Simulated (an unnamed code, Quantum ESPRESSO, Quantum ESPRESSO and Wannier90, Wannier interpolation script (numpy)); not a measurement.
**Mn3SnN: intrinsic Hall effects**

Aim: the intrinsic anomalous Hall and Nernst conductivities of Mn3SnN, and how far they are converged.

Calculated with Quantum ESPRESSO and Wannier90; PBE, plane waves, spinors with spin–orbit coupling; Wannier interpolation.

**1. The starting structure**

It takes space group Pm-3m (No. 221, cubic). Conventional cell: a = 3.879 Å, b = 3.879 Å, c = 3.879 Å, α = 90.00°, β = 90.00°, γ = 90.00°. Nearest to Mn lie 2 N at 1.94 Å. Sn has 12 Mn at 2.74 Å nearest. N has 6 Mn at 1.94 Å nearest. Farther neighbours and most contacts between anions are not listed.

The cell is taken from the Materials Project. The cell comes from a database of computed structures and need not be a phase that has been made.

**2. SCF on spinors**

Anomalous and spin Hall currents need spin–orbit coupling here, so the states are spinors from the start. The run fixes the density and the energy scale for the windows of the Wannier step. With the coupling on, the direction of the moments lowers the symmetry and decides which components may be finite.

Starting order: Gamma5g triangular.

The input, scf.in:

```
&control
  calculation = 'scf', prefix = 'w', outdir = './tmp', pseudo_dir = './pseudo'
/
&system
  ibrav = 0, nat = 5, ntyp = 5
  ecutwfc = 82
  occupations = 'smearing', smearing = 'fd', degauss = 0.003675
  nbnd = 107
  noncolin = .true., lspinorb = .true.
  starting_magnetization(1) = 0.300, angle1(1) = 135.0000, angle2(1) = 90.0000
  starting_magnetization(2) = 0.300, angle1(2) = 90.0000, angle2(2) = -45.0000
  starting_magnetization(3) = 0.300, angle1(3) = 45.0000, angle2(3) = 180.0000
/
&electrons
  conv_thr = 1e-09, mixing_beta = 0.4, mixing_mode = 'plain', electron_maxstep = 100
/
CELL_PARAMETERS angstrom
 3.87894100 0.00000000 0.00000000
 0.00000000 3.87894100 0.00000000
 0.00000000 0.00000000 3.87894100
ATOMIC_SPECIES
 Mn1 1.0 Mn.upf
 Mn2 1.0 Mn.upf
 Mn3 1.0 Mn.upf
 Sn 1.0 Sn.upf
 N 1.0 N.upf
ATOMIC_POSITIONS crystal
 Mn1 0.00000000 0.50000000 0.50000000
 Mn2 0.50000000 0.50000000 0.00000000
 Mn3 0.50000000 0.00000000 0.50000000
 Sn 0.00000000 0.00000000 0.00000000
 N 0.50000000 0.50000000 0.50000000
K_POINTS automatic
 6 6 6 0 0 0
```

Launch:

```sh
> OMP_NUM_THREADS=1 mpirun -n 8 pw.x -nk 8 -in scf.in > scf.out
```

Output:

```text
[excerpt: banner, timings and solver notes left out]
Program PWSCF v.7.5 starts
     bravais-lattice index     =            0
     lattice parameter (alat)  =       7.3301  a.u.
     unit-cell volume          =     393.8548 (a.u.)^3
     number of atoms/cell      =            5
     number of atomic types    =            5
     number of electrons       =        64.00
     number of Kohn-Sham states=          107
     kinetic-energy cutoff     =      82.0000  Ry
     charge density cutoff     =     328.0000  Ry
     scf convergence threshold =      1.0E-09
     mixing beta               =       0.4000
     number of iterations used =            8  plain     mixing
     Exchange-correlation= PBE
                           (   1   4   3   4   0   0   0)
     Noncollinear calculation with spin-orbit
     celldm(1)=   7.330136  celldm(2)=   0.000000  celldm(3)=   0.000000
     celldm(4)=   0.000000  celldm(5)=   0.000000  celldm(6)=   0.000000
     crystal axes: (cart. coord. in units of alat)
               a(1) = (   1.000000   0.000000   0.000000 )
               a(2) = (   0.000000   1.000000   0.000000 )
               a(3) = (   0.000000   0.000000   1.000000 )
     reciprocal axes: (cart. coord. in units 2 pi/alat)
               b(1) = (  1.000000  0.000000  0.000000 )
[... cut ...]
     estimated scf accuracy    <       0.00000014 Ry
     total magnetization       =    -0.00     0.00    -0.00 Bohr mag/cell
     absolute magnetization    =     7.22 Bohr mag/cell
     iteration # 82     ecut=    82.00 Ry     beta= 0.40
     total energy              =    -831.75889942 Ry
     estimated scf accuracy    <       0.00000011 Ry
     total magnetization       =     0.00     0.00     0.00 Bohr mag/cell
     absolute magnetization    =     7.22 Bohr mag/cell
     iteration # 83     ecut=    82.00 Ry     beta= 0.40
     total energy              =    -831.75890067 Ry
     estimated scf accuracy    <       0.00000038 Ry
     total magnetization       =     0.00     0.00     0.00 Bohr mag/cell
     absolute magnetization    =     7.22 Bohr mag/cell
     iteration # 84     ecut=    82.00 Ry     beta= 0.40
     total energy              =    -831.75890220 Ry
     estimated scf accuracy    <       0.00000029 Ry
     total magnetization       =    -0.00     0.00     0.00 Bohr mag/cell
     absolute magnetization    =     7.22 Bohr mag/cell
     iteration # 85     ecut=    82.00 Ry     beta= 0.40
     total energy              =    -831.75889726 Ry
     estimated scf accuracy    <       0.00000015 Ry
     total magnetization       =    -0.00    -0.00     0.00 Bohr mag/cell
     absolute magnetization    =     7.22 Bohr mag/cell
     iteration # 86     ecut=    82.00 Ry     beta= 0.40
     iteration # 86     ecut=    82.00 Ry     beta= 0.40
```

Wall time 1.7 h (8 MPI ranks of Arm Neoverse N1, shared host).

The run was cut off at its time limit.

**3. Outcome**

* Hall conductivities: none obtained

What this shows: The self-consistent run was stopped at its time limit, so no Wannier model was built.

[Logs and program files are shortened in this print: banners, set-up blocks, solver, clock and traceback lines can be left out without a mark of their own.]

[Logs are printed without paths, hosts, clocks, repeated set-up lines and the standing remarks that a program may print on its own settings, such as how far it seeks lower states.]

[Hosts, paths, dates, database ids (printed as entryN), source tags and the programs' standing remarks are cut or masked in the printed files.]

[Where a cell is said to come from a database of computed structures, the database is the Materials Project.]

[Lattice constants of own cells that a recipe calls measured were typed without a cited source.]
